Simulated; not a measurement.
# SiO2 (Stishovite): G0W0 under other settings

A base run on SiO2 (Stishovite), then changed inputs.

Calculated with an electronic-structure code; G0W0 on PBE, plane waves, PAW; PAW set soft_1.

**1. Set-up**

It takes space group P4_2/mnm (No. 136, tetragonal). Conventional cell: a = 4.177 Å, b = 4.177 Å, c = 2.665 Å, α = 90.00°, β = 90.00°, γ = 90.00°. Nearest to Si lie 6 O at 1.76 to 1.81 Å. Nearest to O lie 3 Si at 1.76 to 1.81 Å. Farther neighbours and most contacts between anions are not listed.

The cell and positions come from the Crystallography Open Database and are kept as given unless a step says otherwise.

**2. The base run: 4×4×6 mesh, 105 empty bands, screening to 100 eV, PAW set soft_1 files**

Now the one-shot GW correction: screening in the RPA, then the self-energy of the levels asked for. This step takes PAW set soft_1 files.

The input, input.yaml:

```yaml
crystal:
  lattice:
    - [4.1773, 0.0, 0.0]
    - [0.0, 4.1773, 0.0]
    - [0.0, 0.0, 2.6652]
  atoms:
    - { symbol: Si, position: [0.0, 0.0, 0.0] }
    - { symbol: Si, position: [0.5, 0.5, 0.5] }
    - { symbol: O, position: [0.3059, 0.3059, 0.0] }
    - { symbol: O, position: [0.1941, 0.8059, 0.5] }
    - { symbol: O, position: [0.6941, 0.6941, 0.0] }
    - { symbol: O, position: [0.8059, 0.1941, 0.5] }
kpoints:
  mp_grid: { grid: [4, 4, 6] }
hamiltonian:
  xc: pbe
  pseudopotentials: { kind: paw, paw: { folder: soft_1 } }
scf:
  occupations: { method: fixed }
gw:
  n_empty_bands: 105
  ecut_chi: 100
  qp_bands: [v2, c2]
  qp_kpoints: band_edges
  screening: { model: contour_deformation }
```

The run is started by

```sh
$ dft run input.yaml --threads 2 --pin off --max-ram 73728MiB --backend cuda --events-out ev --progress --plain --runs-dir out --devices 1 --max-vram 13GiB
```

Numbers of over 12 decimals in the logs are rounded to 6 here.

What it wrote:

```text
GPUs: using 1 of 1 available (devices: 1).
Engine: dft, x86_64-unknown-linux-gnu
Pseudopotentials: kind: paw
Pseudopotential: Si, paw, valence charge 4, recommended cutoff 420 eV (normal), soft_1/Si.paw
Pseudopotential: O, paw, valence charge 6, recommended cutoff 420 eV (normal), soft_1/O.paw
Functional definition: PBE
  parameter kappa = 0.804
  parameter beta = 0.066725
  exchange = pbe_x(kappa = kappa, mu = beta*pi^2/3)
  correlation = pbe_c(beta = beta)
device memory: the entry about to start is reckoned to put 0.6 GiB on a device that reports 73.4 GiB free (of which the cap on the GPU budget leaves the run 13.0 GiB)
GPU FFT provider: cuFFT
GPU libraries: cuBLAS 13.8.2, cuFFT 12.4.0, cuSOLVER 12.3.4
Crystal: 6 atoms, lattice volume = 46.507 Å³
Basis set: ecut = 420 eV, 913 PW (Γ)
Bands: 22, of which v1, the nominal top of the filled ones, is band 16 counted from 1 (15 counted from 0)
Symmetry: 16 space group operations
Space group: P42/mnm (ITA 136), of the structure as read, at distance tolerance 3.6e-5 Å
k-points: 24 of 96
Non-local potential: Si, projectors of the file, l = 0: 2, l = 1: 2, l = 2: 1
Non-local potential: O, projectors of the file, l = 0: 2, l = 1: 2, l = 2: 1
PAW form: soft (Blöchl's): semilocal exchange-correlation on the pseudo side does not see the compensation charge
PAW one-centre angular grid: Si, 110 points (default); XC on 64 Gauss nodes
PAW one-centre angular grid: O, 110 points (default); XC on 64 Gauss nodes
Initial density: superposition of atomic densities (chi_scale 0.1, normalization cell, long waves kept (reshape's long-wave potential 0.00 eV rms))
Initial wavefunctions: pseudopotential atomic-orbital guess
GPU buffer pool allocated for 16200 grid points (all kernels)
GPU transforms: local potential and band sums: pruned to the plane-wave sphere, on 27×27×18
Functional: x = pbe(κ = 0.804, μ = 0.219515), c = pbe(β = 0.066725)
SCF iter   1: F=—  HF=-3549.223019 eV  |F-HF|=—  |Δ(HF+E_count)|=         —  Δρ=1.50e-1  dr2=8.34e0  ethr=3.10e-3  ⟨swp⟩=4.2  Hψ=2371  notcnv=0  defer=95
preconditioner: auto → none  [insulator: Δε(μ)=6.760 eV  Ē_g=19.708 eV  n_scr=10 (ndim 8)  ℏωp=30.8 eV  f_vac=0.000  ε∞_Penn≈3.4]
SCF iter   2: F=—  HF=-3547.098058 eV  |F-HF|=—  |Δ(HF+E_count)|=    2.12e0  Δρ=6.51e-2  dr2=7.17e-1  ethr=3.10e-3  ⟨swp⟩=3.5  Hψ=1361  notcnv=0  defer=85
SCF iter   3: F=—  HF=-3546.955035 eV  |F-HF|=—  |Δ(HF+E_count)|=   1.43e-1  Δρ=2.38e-2  dr2=9.28e-2  ethr=2.24e-3  ⟨swp⟩=2.8  Hψ=1075  notcnv=0  defer=94
SCF iter   4: F=—  HF=-3546.986351 eV  |F-HF|=—  |Δ(HF+E_count)|=   3.13e-2  Δρ=1.61e-3  dr2=5.95e-4  ethr=2.90e-4  ⟨swp⟩=2.0  Hψ=546  notcnv=0  defer=96
[...]
E_xc         = -405.765658
  E_vxc        = -470.517031  (∫ρ·V_xc dr)
  E_paw        = -1678.690174  (= ΣΔE_a)
  E_vpaw       = -182.668987  (= ΣTr[D̂ρ^β])
  E_aug_tail   = 0.003176  (compensation charges beyond the density's cutoff)
  E_ewald      = -1740.190554
  E_smearing   = -0.000000  (= −TS)
  E_closure    = -0.000000  (closes the sum)
  Σ components = -3546.986789   (vs F -3546.986789, Δ=0.00e0)
--- Band table (eV; the first three rows and the last of 24) ---
  k-point 0: bands = [... 12 lower, 8.0623, 9.6842, 9.6842, 10.5688, 16.2122, 17.3228, 19.1131, 19.1131, ... 2 higher]
  k-point 1: bands = [... 12 lower, 6.9345, 9.4086, 9.4086, 10.2269, 17.3567, 19.1127, 20.5867, 20.5867, ... 2 higher]
  k-point 2: bands = [... 12 lower, 5.8556, 8.5893, 8.5893, 9.1392, 18.5857, 20.9556, 21.4025, 22.9259, ... 2 higher]
  k-point 23: bands = [... 12 lower, 8.8069, 8.8069, 9.0087, 9.0087, 17.7922, 17.7922, 21.6238, 21.6238, ... 2 higher]
--- G₀W₀: contour deformation, 5 samples at zero and on the imaginary axis and 2 off it, 96 q-points, 105 empty bands' worth ---
  eigenvalues of the whole cell's RPA ε∞ on this k-mesh (on a slab, of 1 + 4πα/V) = 3.2620, 3.2620, 3.4269; static W/v taken at q = 0 is 0.301278
  bands read: the sum over 121 bands ends inside a degenerate multiplet in 15 slots, whose members it reads at an even weight; the widest, k=0: bands 121 to 122 (counted from 1) at 1/2 each
  gw.qp_kpoints: band_edges: 5 of 24 stored k-points solved, in 1 pass; an edge of the gap read off the rows below is read off those points alone
    valence top: of the k-points left out ik 5 came nearest to being solved in a further pass, in band 16 (counted from 1, as in the quasiparticle table): it holds the edge there only if its correction is more favourable than any solved in that band by at least 0.597 eV; those differ by 0.367 eV
    conduction bottom: of the k-points left out ik 12 came nearest to being solved in a further pass, in band 17 (counted from 1, as in the quasiparticle table): it holds the edge there only if its correction is more favourable than any solved in that band by at least 1.178 eV; those differ by 0.217 eV
    ik  band        ε_KS         Σx   Σc(E_QP)       V_xc       Z   E_QP_lin       E_QP  E_QP is
     0    15      9.6842   -27.7919     4.7084   -22.0665  0.8177     8.6612     8.6671  root
     0    16     10.5688   -28.2711     4.9705   -22.2771  0.8154     9.5392     9.5453  root
     0    17     16.2122   -13.8563    -4.3026   -19.8468  0.8492    17.9122    17.9001  root
     0    18     17.3228    -7.7707    -4.4382   -13.6044  0.8627    18.7266    18.7183  root
     1    15      9.4086   -27.5900     4.7529   -21.7646  0.8168     8.3293     8.3361  root
     1    16     10.2269   -27.9564     4.9977   -21.8640  0.8148     9.1250     9.1322  root
     1    17     17.3567   -14.1979    -4.3605   -20.4636  0.8435    19.2785    19.2619  root
     1    18     19.1127    -9.3465    -4.6275   -15.7088  0.8505    20.8625    20.8475  root
[...]
23    15      9.0087   -27.4414     5.1419   -21.0296  0.8109     7.7281     7.7388  root
    23    16      9.0087   -27.4414     5.1419   -21.0296  0.8109     7.7281     7.7388  root
    23    17     17.7922   -11.8238    -4.4493   -18.1036  0.8505    19.6380    19.6228  root
    23    18     17.7922   -11.8238    -4.4493   -18.1036  0.8505    19.6380    19.6228  root
[key lines of the parts left out:]
SCF converged after 7 iterations
Free energy (F): -3546.986789 eV
Fermi energy:    10.568797 eV
```

It took 13 s on 1 × NVIDIA H100 80GB HBM3 (shared by 6 runs) with 2 threads of AMD EPYC 7R13 (Zen 3), shared host; peak memory 1.1 GiB.

This step gave:

```yaml
bands_summed: 121
rpa_eps_infinity_on_this_mesh_eigenvalues: 3.262, 3.262, 3.427
plane_waves_in_the_screening_matrix: 105
q_points_in_the_mesh: 96
g0w0_gap_on_the_mesh: 8.355 eV
k_of_the_valence_top: 0, 0, 0
k_of_the_conduction_bottom: 0, 0, 0
starting_gap_on_the_mesh: 5.643 eV
z_at_the_valence_top: 0.8154
z_at_the_conduction_bottom: 0.8492
least_direct_g0w0_gap_on_the_computed_points: 8.355 eV
```

The gap on the mesh goes from 5.64 eV to 8.35 eV, a correction of +2.71 eV. Between the two edge states, bare exchange in place of the xc potential would open the gap by 11.98 eV, and correlation takes back 9.27 eV.

**3. Variant: larger pair-density box**

Edit input.yaml of step 2 so:

```diff
@@ -25 +25,2 @@
   screening: { model: contour_deformation }
+  ecutfock_ratio: 2
```

What it wrote:

```text
GPUs: using 1 of 1 available (devices: 1).
[...]
GPU FFT provider: cuFFT
GPU libraries: cuBLAS 13.8.2, cuFFT 12.4.0, cuSOLVER 12.3.4
Crystal: 6 atoms, lattice volume = 46.507 Å³
Basis set: ecut = 420 eV, 913 PW (Γ)
Bands: 22, of which v1, the nominal top of the filled ones, is band 16 counted from 1 (15 counted from 0)
Symmetry: 16 space group operations
[...]
k-points: 24 of 96
[...]
GPU buffer pool allocated for 16200 grid points (all kernels)
[...]
SCF iter   1: F=—  HF=-3549.223019 eV  |F-HF|=—  |Δ(HF+E_count)|=         —  Δρ=1.50e-1  dr2=8.34e0  ethr=3.10e-3  ⟨swp⟩=4.2  Hψ=2371  notcnv=0  defer=95
[...]
SCF iter   7: F=-3546.986789 eV  HF=-3546.986789 eV  |F-HF|=1.00e-9  |Δ(HF+E_count)|=   5.33e-8  Δρ=3.31e-6  dr2=4.11e-9  ethr=3.13e-10  ⟨swp⟩=9.7  Hψ=2252  notcnv=0
SCF 1 converged in 7 iterations: F = -3546.986789 eV  dr2 = 4.11e-9
[...]
NSCF: frozen V_eff on 24 k-points, pencils in batches of 32, up to order 88
[...]
NSCF: frozen V_eff on 24 k-points
G₀W₀ screening: q 1/24
[... further progress lines ...]
SCF converged after 7 iterations
Free energy (F): -3546.986789 eV
[...]
Internal energy: -3546.986789 eV  (E = F + TS)
E sigma→0 (E₀):  -3546.986789 eV
Fermi energy:    10.568797 eV
[...]
--- Band table (eV; the first three rows and the last of 24) ---
  k-point 0: bands = [... 12 lower, 8.0623, 9.6842, 9.6842, 10.5688, 16.2122, 17.3228, 19.1131, 19.1131, ... 2 higher]
  k-point 1: bands = [... 12 lower, 6.9345, 9.4086, 9.4086, 10.2269, 17.3567, 19.1127, 20.5867, 20.5867, ... 2 higher]
  k-point 2: bands = [... 12 lower, 5.8556, 8.5893, 8.5893, 9.1392, 18.5857, 20.9556, 21.4025, 22.9259, ... 2 higher]
  k-point 23: bands = [... 12 lower, 8.8069, 8.8069, 9.0087, 9.0087, 17.7922, 17.7922, 21.6238, 21.6238, ... 2 higher]
[...]
0    15      9.6842   -27.7919     4.7084   -22.0665  0.8177     8.6612     8.6671  root
     0    16     10.5688   -28.2711     4.9705   -22.2771  0.8154     9.5392     9.5453  root
     0    17     16.2122   -13.8563    -4.3026   -19.8468  0.8492    17.9122    17.9001  root
     0    18     17.3228    -7.7707    -4.4382   -13.6044  0.8627    18.7266    18.7183  root
     1    15      9.4086   -27.5900     4.7529   -21.7646  0.8168     8.3293     8.3361  root
     1    16     10.2269   -27.9564     4.9977   -21.8640  0.8148     9.1250     9.1322  root
     1    17     17.3567   -14.1979    -4.3605   -20.4636  0.8435    19.2785    19.2619  root
     1    18     19.1127    -9.3465    -4.6275   -15.7088  0.8505    20.8625    20.8475  root
[...]
23    15      9.0087   -27.4414     5.1419   -21.0296  0.8109     7.7281     7.7388  root
    23    16      9.0087   -27.4414     5.1419   -21.0296  0.8109     7.7281     7.7388  root
    23    17     17.7922   -11.8238    -4.4493   -18.1036  0.8505    19.6380    19.6228  root
    23    18     17.7922   -11.8238    -4.4493   -18.1036  0.8505    19.6380    19.6228  root
```

Run time: 16 s. Hardware: 1 × NVIDIA H100 80GB HBM3 (shared by 6 runs) with 2 threads; peak memory 1.1 GiB.

The G0W0 gap on the mesh is 8.355 eV.

Against the base:

```csv
setting,base,variant
ecutfock ratio,-,2
```

```
                                    quantity  variant   base
                    starting gap on the mesh    5.643  5.643
                        G0W0 gap on the mesh    8.355  8.355
least direct G0W0 gap on the computed points    8.355  8.355
                        Z at the valence top    0.815  0.815
                  Z at the conduction bottom    0.849  0.849
```

**4. Variant: guard bands**

Edit input.yaml of step 3 so:

```diff
@@ -20,4 +20,4 @@
 gw:
-  n_empty_bands: 105
-  ecut_chi: 100
+  n_empty_bands: 75
+  ecut_chi: 80
   qp_bands: [v2, c2]
@@ -25,2 +25,2 @@
   screening: { model: contour_deformation }
-  ecutfock_ratio: 2
+  n_guard_bands: 12
```

What it wrote:

```text
GPUs: using 1 of 1 available (devices: 1).
[...]
GPU FFT provider: cuFFT
GPU libraries: cuBLAS 13.8.2, cuFFT 12.4.0, cuSOLVER 12.3.4
Crystal: 6 atoms, lattice volume = 46.507 Å³
Basis set: ecut = 420 eV, 913 PW (Γ)
Bands: 22, of which v1, the nominal top of the filled ones, is band 16 counted from 1 (15 counted from 0)
Symmetry: 16 space group operations
[...]
k-points: 24 of 96
[...]
GPU buffer pool allocated for 16200 grid points (all kernels)
[...]
SCF iter   1: F=—  HF=-3549.223019 eV  |F-HF|=—  |Δ(HF+E_count)|=         —  Δρ=1.50e-1  dr2=8.34e0  ethr=3.10e-3  ⟨swp⟩=4.2  Hψ=2371  notcnv=0  defer=95
[...]
SCF iter   7: F=-3546.986789 eV  HF=-3546.986789 eV  |F-HF|=1.00e-9  |Δ(HF+E_count)|=   5.33e-8  Δρ=3.31e-6  dr2=4.11e-9  ethr=3.13e-10  ⟨swp⟩=9.7  Hψ=2252  notcnv=0
SCF 1 converged in 7 iterations: F = -3546.986789 eV  dr2 = 4.11e-9
[...]
G₀W₀ screening: q 1/24
[... further progress lines ...]
SCF converged after 7 iterations
Free energy (F): -3546.986789 eV
[...]
Internal energy: -3546.986789 eV  (E = F + TS)
E sigma→0 (E₀):  -3546.986789 eV
Fermi energy:    10.568797 eV
[...]
--- Band table (eV; the first three rows and the last of 24) ---
  k-point 0: bands = [... 12 lower, 8.0623, 9.6842, 9.6842, 10.5688, 16.2122, 17.3228, 19.1131, 19.1131, ... 2 higher]
  k-point 1: bands = [... 12 lower, 6.9345, 9.4086, 9.4086, 10.2269, 17.3567, 19.1127, 20.5867, 20.5867, ... 2 higher]
  k-point 2: bands = [... 12 lower, 5.8556, 8.5893, 8.5893, 9.1392, 18.5857, 20.9556, 21.4025, 22.9259, ... 2 higher]
  k-point 23: bands = [... 12 lower, 8.8069, 8.8069, 9.0087, 9.0087, 17.7922, 17.7922, 21.6238, 21.6238, ... 2 higher]
[...]
0    15      9.6842   -27.7919     4.8447   -22.0665  0.8200     8.7990     8.8035  root
     0    16     10.5688   -28.2711     5.0907   -22.2771  0.8180     9.6607     9.6655  root
     0    17     16.2122   -13.8563    -4.2407   -19.8468  0.8518    17.9753    17.9620  root
     0    18     17.3228    -7.7707    -4.3192   -13.6044  0.8637    18.8472    18.8373  root
     1    15      9.4086   -27.5900     4.8850   -21.7646  0.8190     8.4629     8.4681  root
     1    16     10.2269   -27.9564     5.1141   -21.8640  0.8172     9.2428     9.2486  root
     1    17     17.3567   -14.1979    -4.2623   -20.4636  0.8461    19.3788    19.3600  root
     1    18     19.1127    -9.3465    -4.4852   -15.7088  0.8521    21.0077    20.9899  root
[...]
23    15      9.0087   -27.4414     5.2460   -21.0296  0.8130     7.8339     7.8429  root
    23    16      9.0087   -27.4414     5.2460   -21.0296  0.8130     7.8339     7.8429  root
    23    17     17.7922   -11.8238    -4.3288   -18.1036  0.8525    19.7608    19.7432  root
    23    18     17.7922   -11.8238    -4.3288   -18.1036  0.8525    19.7608    19.7432  root
```

Wall time 9.4 s (1 × NVIDIA H100 80GB HBM3 (shared by 6 runs) with 2 threads); peak memory 1 GiB.

The G0W0 gap on the mesh is 8.296 eV.

Against the base:

```csv
setting,base,variant
empty bands,105,75
screening cutoff (eV),100,80
n guard bands,-,12
```

```
                                    quantity  variant   base
                    starting gap on the mesh    5.643  5.643
                        G0W0 gap on the mesh    8.296  8.355
least direct G0W0 gap on the computed points    8.296  8.355
                        Z at the valence top    0.818  0.815
                  Z at the conduction bottom    0.852  0.849
```

**5. Results**

- base: 8.35 eV, 13 s
- larger pair-density box: 8.35 eV, 16 s
- guard bands: 8.30 eV, 9.4 s

**Reading.** Larger pair-density box: the gap moves by +0.00 eV. Guard bands: the gap moves by −0.06 eV. The variant differs from the base in empty bands, screening cutoff and n guard bands together, so the change can't be laid to one of them. All runs here use a coarse mesh and modest cutoffs; they test settings and are not final values. The 4×4×6 mesh is coarse for this cell (its supercell is 16 Å along the shortest edge). The RPA ε∞ on it, from the PBE start, is 3.26 and 3.43; such meshes misread the long-range screening, most where the gap is narrow.

[Paths, hosts, dates, memory and timing lines, banners, echoed tables and standing remarks are left out of the program output.]

[Logs are printed without paths, hosts, clocks, repeated set-up lines and the standing remarks that a program may print on its own settings, such as how far it seeks lower states.]

[Runs of the session that timed out or met a known fault of the program may be left out.]

[Cells called generated may have been cut or substituted from an entry of the Crystallography Open Database or the Materials Project.]

[Hosts, paths, dates, database ids (printed as entryN), source tags and the programs' standing remarks are cut or masked in the printed files.]
